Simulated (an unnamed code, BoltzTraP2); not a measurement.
# ZnS: band edges, effective masses and transport

How do electrons and holes move in ZnS? Find the band edges, their curvature and the transport coefficients against doping.

Method: DFT PBEsol, scalar-relativistic, plane waves, PAW, in the unnamed code.

**What experiment says.**

For ZnS, zincblende (literature value, sample not described, 19 K), “Electronic, vibrational, and thermodynamic properties of ZnS (zincblende and rocksalt structure)” (2009, arxiv:0911.5022) quotes earlier work: band gap (direct gap E0 at Gamma) 3.85 eV [literature value at 19 K; includes electron-phonon renormalization, which the paper puts …].

The database entry behind the starting cell differs from later determinations by our own check (about 0.1 % short), so it need not match the best structure at ambient conditions.

**1. The structure**

It takes space group F-43m (No. 216, cubic). The conventional cell has a = 5.404 Å, b = 5.404 Å, c = 5.404 Å, α = 90.00°, β = 90.00°, γ = 90.00°. Nearest to Zn lie 4 S at 2.34 Å. Nearest to S lie 4 Zn at 2.34 Å. Farther neighbours and most contacts between anions are not listed.

**2. A first look on a coarse mesh**

A cheap first run: it tells metal from semiconductor and sets the mesh and the occupations of what follows.

Contents of input.yaml:

```yaml
crystal:
  lattice:
    - [0.0, 2.702, 2.702]
    - [2.702, 0.0, 2.702]
    - [2.702, 2.702, 0.0]
  atoms:
    - { symbol: Zn, position: [0.75, 0.75, 0.75] }
    - { symbol: S, position: [0.0, 0.0, 0.0] }
kpoints:
  mp_grid: { grid: [6, 6, 6] }
hamiltonian:
  xc: pbesol
scf:
  occupations: { method: gaussian, width: 0.05 }
output:
  forces: true
  stress: true
  eigenvalues: true
```

Run with:

```sh
$ dft run input.yaml --threads 4 --pin off --max-ram 9216MiB --backend cpu --events-out ev --progress --plain --runs-dir out
```

Numbers of over 12 decimals in the logs are rounded to 6 here.

Log:

```text
Engine: dft, aarch64-unknown-linux-gnu
Pseudopotentials: kind: paw
Pseudopotential: Zn, paw, valence charge 12, recommended cutoff 420 eV (normal), Zn.paw
Pseudopotential: S, paw, valence charge 6, recommended cutoff 420 eV (normal), S.paw
Functional definition: PBEsol
  exchange = pbesol_x
  correlation = pbesol_c
Crystal: 2 atoms, lattice volume = 39.454 Å³
Basis set: ecut = 420 eV, 749 PW (Γ), exchange–correlation on 54×54×54 points (8 copies of the dense FFT grid, shifted against one another)
Bands: 13, of which v1, the nominal top of the filled ones, is band 9 counted from 1 (8 counted from 0)
Symmetry: 24 space group operations
Space group: F-43m (ITA 216), of the structure as read, at distance tolerance 3.4e-5 Å
k-points: 16 of 216 (time reversal used)
Non-local potential: Zn, projectors of the file, l = 0: 2, l = 1: 2, l = 2: 3, l = 3: 1
Non-local potential: S, projectors of the file, l = 0: 2, l = 1: 2, l = 2: 2
PAW form: soft (Blöchl's): semilocal exchange-correlation on the pseudo side does not see the compensation charge
PAW frozen core: Zn, regenerated for the run's functional, and the local potential with it (the file was generated under x = pbe(κ = 0.804, μ = 0.219515), c = pbe(β = 0.066725))
PAW frozen core: S, regenerated for the run's functional, and the local potential with it (the file was generated under x = pbe(κ = 0.804, μ = 0.219515), c = pbe(β = 0.066725))
PAW one-centre angular grid: Zn, 590 points (default); XC on 64 Gauss nodes
PAW one-centre angular grid: S, 110 points (default); XC on 64 Gauss nodes
Initial density: superposition of atomic densities (neutral atoms: chi_scale 0, normalization atom), corrected by the library's trained network
Initial wavefunctions: pseudopotential atomic-orbital guess
Functional: x = pbesol(κ = 0.804, μ = 0.123457), c = pbesol(β = 0.046)
SCF iter   1: F=—  HF=-4167.434509 eV  |F-HF|=—  |Δ(HF+E_count)|=         —  Δρ=5.34e-3  dr2=1.34e-2  ethr=1.77e-3  ⟨swp⟩=5.2  Hψ=1190  notcnv=0
preconditioner: auto → none  [insulator: Δε(μ)=1.917 eV  Ē_g=12.095 eV  σ=0.050 eV  W_gap=1.00  n_scr=14 (ndim 8)  ℏωp=25.1 eV  f_vac=0.026  D(μ)=0.00/eV (n_scr^D=0)  ε∞_Penn≈5.3]
SCF iter   2: F=—  HF=-4167.430395 eV  |F-HF|=—  |Δ(HF+E_count)|=   4.11e-3  Δρ=8.75e-4  dr2=1.52e-4  ethr=7.47e-5  ⟨swp⟩=2.9  Hψ=544  notcnv=0
SCF iter   3: F=—  HF=-4167.430427 eV  |F-HF|=—  |Δ(HF+E_count)|=   3.20e-5  Δρ=7.02e-4  dr2=1.06e-4  ethr=8.43e-7  ⟨swp⟩=2.0  Hψ=335  notcnv=0
SCF iter   4: F=—  HF=-4167.430441 eV  |F-HF|=—  |Δ(HF+E_count)|=   1.36e-5  Δρ=2.59e-4  dr2=2.15e-5  ethr=5.87e-7  ⟨swp⟩=2.0  Hψ=336  notcnv=0
SCF iter   5: F=—  HF=-4167.430426 eV  |F-HF|=—  |Δ(HF+E_count)|=   1.52e-5  Δρ=2.34e-5  dr2=1.04e-7  ethr=1.19e-7  ⟨swp⟩=2.0  Hψ=336  notcnv=0
SCF iter   6: F=-4167.430426 eV  HF=-4167.430426 eV  |F-HF|=6.19e-10  |Δ(HF+E_count)|=   1.24e-7  Δρ=4.87e-6  dr2=5.45e-9  ethr=5.56e-10  ⟨swp⟩=5.1  Hψ=1015  notcnv=0
SCF 1 converged in 6 iterations: F = -4167.430426 eV  dr2 = 5.45e-9
  greatest PAW one-centre occupation: 0.983 electrons in one spin orbital (limit 2), on the Zn atom at site 0 (counted from 0), in its partial waves of l = 2
SCF converged after 6 iterations
Free energy (F): -4167.430426 eV
Harris-Foulkes:  -4167.430426 eV  (|F-HF|=6.19e-10)
Internal energy: -4167.430426 eV  (E = F + TS)
E sigma→0 (E₀):  -4167.430426 eV
Fermi energy:    6.675496 eV
--- Per-component energies (eV) ---
  E_band       = 2.720025
  E_kinetic    = 237.948626
  E_local      = -2041.764109  (includes V_loc(G=0)·N_el)
  E_nonlocal   = 644.080701
  E_hartree    = 851.871153
  E_xc         = -231.713308
  E_vxc        = -139.792908  (∫ρ·V_xc dr)
  E_paw        = -2375.333140  (= ΣΔE_a)
  E_vpaw       = -401.496316  (= ΣTr[D̂ρ^β])
  E_aug_tail   = -0.000360  (compensation charges beyond the density's cutoff)
  E_ewald      = -1253.379294
  E_core_change = 0.859304  (= ΣΔE_core)
  E_smearing   = -0.000000  (= −TS)
  E_closure    = 0.000000  (closes the sum)
  Σ components = -4167.430426   (vs F -4167.430426, Δ=0.00e0)
--- Forces (eV/Å), atoms counted from 1 ---
  atom   1  Zn     0.00000000    -0.00000000     0.00000000
  atom   2  S     -0.00000000     0.00000000    -0.00000000
  max |Σ_I F_I| component: 2.78e-17 eV/Å
--- Stress (GPa, compression-positive) ---
       -1.951297       0.000000      -0.000000
        0.000000      -1.951297       0.000000
       -0.000000       0.000000      -1.951297
  P = ⅓ Tr σ = -1.9513 GPa (-19.513 kbar)
--- Band table (eV; the first three rows and the last of 16) ---
  k-point 0: bands = [... 5 lower, -0.1881, 5.6893, 5.6893, 5.6893, 7.6603, 11.9613, 11.9613, 11.9613]
  k-point 1: bands = [... 5 lower, -0.1901, 3.9705, 5.4394, 5.4394, 8.7935, 11.9291, 12.3639, 12.3639]
  k-point 2: bands = [... 5 lower, -0.1765, 1.7484, 5.0067, 5.0067, 9.0032, 12.6051, 12.6051, 13.3663]
  k-point 15: bands = [... 5 lower, 0.1691, 1.0600, 3.0186, 3.0507, 10.3777, 10.9456, 14.5508, 14.5593]
```

It took 0.47 s on 4 threads of Arm Neoverse V1, shared host; peak memory 0.29 GiB; 1.3 s of CPU time.

The column dr2 measures how far the density is from self-consistency, as an energy; F and HF (Harris–Foulkes) agree once it is small.

This step gave:

| Item | Value |
| --- | --- |
| free energy | -4167.4304 eV |
| pressure | -1.951 GPa |
| energy per atom | -2083.7152 eV |
| volume per atom | 19.73 Å³ |
| VBM k | 0, 0, 0 |
| CBM k | 0, 0, 0 |
| gap on the ground-state mesh | 1.971 eV |
| direct gap on the ground-state mesh | 1.971 eV |

The cell starts stretched (-2.0 GPa), and the mesh shows a gap of 1.97 eV.

**3. Run at the given cell**

The cell keeps its given size, so that the results do not carry the functional's error in volume. Symmetry or small forces leave the ions in place.

input.yaml, the sections that differ from step 2:

```yaml
kpoints:
  mp_grid: { grid: [10, 10, 10] }
scf:
  occupations: { method: gaussian, width: 0.02 }
output:
  forces: true
  stress: true
  eigenvalues: true
  populations: true
  write_density: true
  write_potential: true
  elf: true
  volumetric_format: npy
# crystal, hamiltonian: as in step 2
```

Log:

```text
[...]
Crystal: 2 atoms, lattice volume = 39.454 Å³
Basis set: ecut = 420 eV, 749 PW (Γ), exchange–correlation on 54×54×54 points (8 copies of the dense FFT grid, shifted against one another)
Bands: 13, of which v1, the nominal top of the filled ones, is band 9 counted from 1 (8 counted from 0)
Symmetry: 24 space group operations
[...]
k-points: 47 of 1000 (time reversal used)
[...]
SCF iter   1: F=—  HF=-4167.438364 eV  |F-HF|=—  |Δ(HF+E_count)|=         —  Δρ=5.48e-3  dr2=1.43e-2  ethr=1.77e-3  ⟨swp⟩=5.7  Hψ=3701  notcnv=0
[...]
SCF iter   6: F=-4167.433970 eV  HF=-4167.433970 eV  |F-HF|=1.48e-9  |Δ(HF+E_count)|=   1.33e-7  Δρ=4.96e-6  dr2=5.55e-9  ethr=5.56e-10  ⟨swp⟩=8.8  Hψ=4334  notcnv=0
SCF 1 converged in 6 iterations: F = -4167.433970 eV  dr2 = 5.55e-9
[...]
SCF converged after 6 iterations
Free energy (F): -4167.433970 eV
[...]
Internal energy: -4167.433970 eV  (E = F + TS)
E sigma→0 (E₀):  -4167.433970 eV
Fermi energy:    6.672667 eV
[...]
--- Stress (GPa, compression-positive) ---
       -1.972553       0.000000      -0.000000
       -0.000000      -1.972553       0.000000
        0.000000       0.000000      -1.972553
  P = ⅓ Tr σ = -1.9726 GPa (-19.726 kbar)
--- Band table (eV; the first three rows and the last of 47) ---
  k-point 0: bands = [... 5 lower, -0.1882, 5.6864, 5.6864, 5.6864, 7.6587, 11.9604, 11.9604, 11.9604]
  k-point 1: bands = [... 5 lower, -0.1895, 4.8720, 5.5876, 5.5876, 8.2896, 11.8636, 12.1317, 12.1317]
  k-point 2: bands = [... 5 lower, -0.1897, 3.5011, 5.3482, 5.3482, 8.9447, 12.0839, 12.4715, 12.4715]
  k-point 46: bands = [... 5 lower, 0.1977, 1.0532, 2.9359, 2.9742, 10.8423, 11.3416, 13.9074, 14.0858]
--- Löwdin populations: 2 sites ---
  site symbol       q [e]
     0     Zn     10.7310
     1      S      7.0645
  spilling = 0.011358 (of n_electrons = 18.000000)
```

Elapsed: 1.1 s, on 4 threads; peak memory 0.33 GiB; 3.8 s of CPU time.

Numbers from this step:

| Property | Result |
| --- | --- |
| free energy | -4167.4340 eV |
| pressure | -1.973 GPa |
| energy per atom | -2083.7170 eV |
| gap on the ground-state mesh | 1.972 eV |
| direct gap on the ground-state mesh | 1.972 eV |

ELF in the ac plane of a cell with a along [110], b along [-110] and c along [001] of the cube at fractional y = 0.000, with atoms of Zn and S within 0.2 Å of it. It is the smooth field of the valence electrons, not physical close to the nuclei.

Ten even steps from '_' (0.00) to '@' (0.86), each cell a mean:
```
--##@@##::..::##@@##--++%%%%==....++%%%%==
%%@@%%++..__..++%%@@%%@@%%**--____--##%%@@
%%##++::______::++%%%%%%##==..____..==##%%
++--::__________::==++==--..________..--==
..__________________....________________..
__________________________________________
________......______________........______
____..............________............____
____..::......::..______................__
::::....______....::::::::::..____..::::::
##++::..______..--++##**==::________::==**
@@@@**::____..::**@@@@@@%%--..____..==%%@@
##@@@@==::..::++@@@@##%%@@##::....--##@@%%
..##@@##--..--##@@**..--@@@@==::::++@@@@--
```
Columns run along a (7.6 Å), rows up along c (5.4 Å), edges of the conventional cell, whose origin can differ from the input's. Atoms in or near the plane, at fractional coordinates: Zn at (0.75, 0.25), Zn at (0.25, 0.25), S at (0.50, 0.00), S at (0.00, 0.00).

Valence density in the ac plane of a cell with a along [110], b along [-110] and c along [001] of the cube at fractional y = 0.000, with atoms of Zn and S within 0.2 Å of it. It is the smooth field of the valence electrons, not physical close to the nuclei.

Ten steps, logarithmic in the rise over the least value, from '_' (0 e/Å³) to '@' (33 e/Å³), each cell a mean:
```
::::::..______..::::::::::..________..::::
::::..__________..::::::::..________..::::
....______________........____________....
__________________________________________
__________________________________________
__________________________________________
__________________________________________
__________..__________________....________
______..::--::..____________::----::______
______::**%%**::__________..==%%##==..____
......--##@@##--..........::++@@@@++......
::::..::==**==::..::::::::..--****--..::::
----::....::....::------::::..::::..::::--
..--::..______..::--..::--::..____..::--::
```
Columns run along a (7.6 Å), rows up along c (5.4 Å), edges of the conventional cell, whose origin can differ from the input's. Atoms in or near the plane, at fractional coordinates: Zn at (0.75, 0.25), Zn at (0.25, 0.25), S at (0.50, 0.00), S at (0.00, 0.00).

Electrostatic potential energy in the ac plane of a cell with a along [110], b along [-110] and c along [001] of the cube at fractional y = 0.000, with atoms of Zn and S within 0.2 Å of it. With pseudopotentials it is smooth inside the atoms' cores, unlike the true potential.

Values in eV, 8 rows by 16 columns, each cell a mean:
```
-27 -14   6  10  10   8  -5 -26 -27 -14   6  10  10   8  -5 -26
  3   7  10  11  11  10   9   5   3   7  10  11  11  10   9   5
 10  10  11  11  11  11  10  10  10  10  11  11  11  11  10  10
 10  10  10  10  10  10  10  10  10  10  10  10  10  10  10  10
 10   9   6  -3  -5   3   8  10  10   9   6  -3  -5   3   8  10
  9   7  -9 -30 -32 -19   4   9   9   7  -9 -30 -32 -19   4   9
 -4   2  -6 -26 -29 -14   3  -2  -4   2  -6 -26 -29 -14   3  -2
-27 -19   3   3   2   5  -9 -29 -27 -19   3   3   2   5  -9 -29
```
Columns run along a (7.6 Å; values clipped at the 3rd and 97th percentile), rows up along c (5.4 Å), edges of the conventional cell, whose origin can differ from the input's. Atoms in or near the plane, at fractional coordinates: Zn at (0.75, 0.25), Zn at (0.25, 0.25), S at (0.50, 0.00), S at (0.00, 0.00).

**4. Band mesh and path**

A mesh of 22×22×22 points at fixed density shows where the extrema lie and feeds the interpolation.

input.yaml, the sections that differ from step 3:

```yaml
kpoints:
  mp_grid: { grid: [10, 10, 10] }
  band_path:
    path:
      - [[0.0, 0.0, 0.0], [-0.5, -0.5, 0.0], [-0.375, -0.375, 0.25]]
      - [[-0.375, 0.0, 0.375], [0.0, 0.0, 0.0], [0.0, 0.0, 0.5], [-0.5, -0.25, 0.25], [-0.5, -0.5, 0.0]]
    npoints: 8
scf:
  occupations: { method: gaussian, width: 0.01 }
  n_extra_bands: 8
output:
  eigenvalues: true
  boltztrap: { nscf_kmesh: [22, 22, 22] }
checkpoint:
  read: start.run
  write: ck
  compress: false
  write_wavefunctions: false
  write_every: 100000
# crystal, hamiltonian: as in step 3
```

Log:

```text
Warning: checkpoint.read: basis.xc_grid differs: saved 2, current 1 (points along each axis for each point of the dense box; where the key is left out runs that use forces, runs that use the stress, dielectric runs by a finite field, finite-displacement phonons, runs of phonons.displacement_patterns under a GGA or a meta-GGA, phonons by method: dfpt, dielectric runs by the response, runs on support functions, runs on [...]
[...]
Crystal: 2 atoms, lattice volume = 39.454 Å³
Basis set: ecut = 420 eV, 749 PW (Γ)
Bands: 17, of which v1, the nominal top of the filled ones, is band 9 counted from 1 (8 counted from 0)
Symmetry: 24 space group operations
[...]
k-points: 47 of 1000 (time reversal used)
[...]
iter 1 solved again at ethr=2.60e-7 eV; its pass at ethr=3.10e-3 eV (dr2=4.69e-5 eV) is discarded
SCF iter   1: F=—  HF=-4167.434003 eV  |F-HF|=—  |Δ(HF+E_count)|=         —  Δρ=5.06e-6  dr2=5.45e-9  ethr=2.60e-7  ⟨swp⟩=3.1  Hψ=7007  notcnv=0
eigensolver tolerance schedule: the retry pair's looser diagonalisation over-reported the residual by 8602.43 of it (diagonalisation noise at 2.61 of the residual, at the tolerance the schedule requests for it); recorded, not acted on — ethr = c·dr2/N_el stays at c = 1.0e-1
[...]
SCF iter   2: F=-4167.434003 eV  HF=-4167.434003 eV  |F-HF|=8.00e-10  |Δ(HF+E_count)|=   3.73e-9  Δρ=2.88e-6  dr2=1.80e-9  ethr=3.03e-11  ⟨swp⟩=3.6  Hψ=2250  notcnv=0
SCF 1 converged in 2 iterations: F = -4167.434003 eV  dr2 = 1.80e-9
[...]
NSCF: frozen V_eff on 50 k-points
[...]
SCF converged after 2 iterations
Free energy (F): -4167.434003 eV
[...]
Internal energy: -4167.434003 eV  (E = F + TS)
E sigma→0 (E₀):  -4167.434003 eV
Fermi energy:    6.672541 eV
[...]
--- Band table (eV; the first three rows and the last of 47) ---
  k-point 0: bands = [... 5 lower, -0.1883, 5.6863, 5.6863, 5.6863, 7.6587, 11.9603, 11.9603, 11.9603, ... 4 higher]
  k-point 1: bands = [... 5 lower, -0.1897, 4.8720, 5.5875, 5.5875, 8.2895, 11.8635, 12.1317, 12.1317, ... 4 higher]
  k-point 2: bands = [... 5 lower, -0.1898, 3.5011, 5.3481, 5.3481, 8.9447, 12.0838, 12.4715, 12.4715, ... 4 higher]
  k-point 46: bands = [... 5 lower, 0.1976, 1.0531, 2.9359, 2.9742, 10.8423, 11.3416, 13.9074, 14.0858, ... 4 higher]
```

Run time: 4.8 s. Hardware: 4 threads; peak memory 0.35 GiB; 18 s of CPU time.

The electronic bands at the labelled points (eV, zero at the Fermi level of the run; v1 is the highest filled band, c1 the lowest empty one):

```
    point     v3     v2     v1    c1    c2    c3     c4
        Γ  -0.99  -0.99  -0.99  0.99  5.29  5.29   5.29
  halfway  -3.59  -2.24  -2.24  3.34  3.50  7.43   7.43
        X  -5.59  -3.23  -3.23  2.25  2.97  9.82  10.85
  halfway  -5.60  -3.62  -3.12  2.57  3.50  9.15   9.94
        U  -5.66  -4.15  -2.81  3.00  4.88  8.22   8.66
jump to K  -5.66  -4.15  -2.81  3.00  4.88  8.22   8.66
  halfway  -4.12  -2.72  -1.48  3.40  5.30  5.92   6.21
        Γ  -0.99  -0.99  -0.99  0.99  5.29  5.29   5.29
  halfway  -3.86  -1.46  -1.46  2.37  5.81  5.91   5.91
        L  -6.35  -1.86  -1.86  2.20  5.81  5.81   7.70
  halfway  -5.93  -3.37  -2.47  3.78  4.82  6.73   7.90
        W  -5.62  -3.79  -3.74  4.57  4.99  6.74   7.05
  halfway  -5.61  -3.52  -3.50  3.13  3.77  8.53   8.79
        X  -5.59  -3.23  -3.23  2.25  2.97  9.82  10.85
```

The electronic bands as a text plot (rows in eV, shown from -6.3 to 5.3 only):

```
    5.0 |++               +      ++++++++++          ++ ++++
    4.6 |  ++            +                             ++++++
    4.1 |    +                                         +    +
    3.6 |     ++++     ++  ++++++                     +      ++
    3.1 |    ++++++++++  ++                          +       + ++
    2.6 |         +    ++        ++                 +         ++
    2.1 |  ++      ++++            ++      +++++++++            +
    1.7 |                            +   ++
    1.2 |++                           +++
    0.7 |
    0.2 |
   -0.3 |
   -0.8 |*                           ***
   -1.3 | ***                   ******  *****
   -1.7 |    *                **             *******
   -2.2 |  ** **            **   ****    **       *****
   -2.7 |    *  **       ***    *                    * *
   -3.2 |         *******     ** **        *          * *     ***
   -3.7 |     **       **   **              *          * *****
   -4.2 |       **       ***    *                       **
   -4.6 |                     **             **
   -5.1 |         *         **
   -5.6 |          *********                   *       **********
   -6.1 |                                       *******
         Γ           X  U|K            Γ         L        W     X
```

The path shows a direct gap of 1.97 eV (valence top at Γ, conduction bottom at Γ).

(Part 1 of 3 ends here.)

[Launcher and loader lines and one remark on files are left out of these logs.]

[Logs are printed without paths, hosts, clocks, repeated set-up lines and the standing remarks that a program may print on its own settings, such as how far it seeks lower states.]

[Hosts, paths, dates, database ids (printed as entryN), source tags and the programs' standing remarks are cut or masked in the printed files.]
